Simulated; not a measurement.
Consider EuAsPd, space group P6_3/mmc.

```xyz
12
Lattice="4.2896 0.0000 0.0000 -4.2896 7.4299 0.0000 0.0000 0.0000 8.4299" Properties=species:S:1:pos:R:3 pbc="T T T"
Eu    0.0000    0.0000    4.2150
Eu   -2.1448    3.7149    4.2150
Eu    0.0000    0.0000    0.0000
Eu   -2.1448    3.7149    0.0000
As    0.0000    2.4766    2.1075
As   -2.1448    6.1916    2.1075
As    2.1448    1.2383    6.3224
As    0.0000    4.9532    6.3224
Pd    0.0000    2.4766    6.3224
Pd   -2.1448    6.1916    6.3224
Pd    2.1448    1.2383    2.1075
Pd    0.0000    4.9532    2.1075
```

Computed with an electronic-structure code: PBEsol with U = 7.8 eV on Eu f; plane-wave spin-polarised DFT, collinear, default PAW files, self-consistent single point. Settings: cutoff 420 eV, 10×5×6 k-mesh, Fermi-Dirac occupations, smearing width 0.1 eV, search for lower states off, initial order antiferro q=(0,1/2,0) +-+-, supercell matrix ([1, 0, 0], [0, 2, 0], [0, 0, 1]), start orbitals atoms, PAW set soft 2, starting moments 7 -7 7 -7 0 0 0 0 0 0 0 0 μB. Functional: PBEsol with U = 7.8 eV on Eu f. The cell is a computed entry of a database, at its computed volume; whether it is the phase that this substance takes at low temperature was not checked, so the results belong to this structure alone. The program's own search for lower states was off in the run that this rests on. The 4f shell is half filled, so it carries no orbital moment to first order.

Question: Predict the site moment.

By Hund's rule a half-filled 4f shell holds seven parallel spins, so Eu carries about 7 μB. Opposed moments of equal size cancel, so the cell has no net moment. Symmetry leaves 3 kinds of site among the 12 atoms, and equivalent atoms carry values of equal size. Of the site moment by atom, the largest in size is 6.93 μB, on Eu1.

Site moment by atom:

| atom | site moment (μB) |
| --- | --- |
| Eu1 | 6.93 |
| Eu2 | -6.93 |
| Eu3 | 6.93 |
| Eu4 | -6.93 |
| As5 | 0.01 |
| As6 | -0.01 |
| As7 | -0.01 |
| As8 | 0.01 |
| Pd9 | 0.01 |
| Pd10 | -0.01 |
| Pd11 | -0.01 |
| Pd12 | 0.01 |

Run time: 77 s on 4 threads of Arm Neoverse V1, shared host (SCF, PBEsol+U, spin-polarised, EuAsPd, 12 atoms, k-mesh 10×5×6, cutoff 420 eV).

[Logs and program files are shortened in this print: banners, set-up blocks, solver, clock and traceback lines can be left out without a mark of their own.]

[Logs are printed without paths, hosts, clocks, repeated set-up lines and the standing remarks that a program may print on its own settings, such as how far it seeks lower states.]

[Hosts, paths, dates, database ids (printed as entryN), source tags and the programs' standing remarks are cut or masked in the printed files.]

[Where a cell is said to come from a database of computed structures, the database is the Materials Project.]
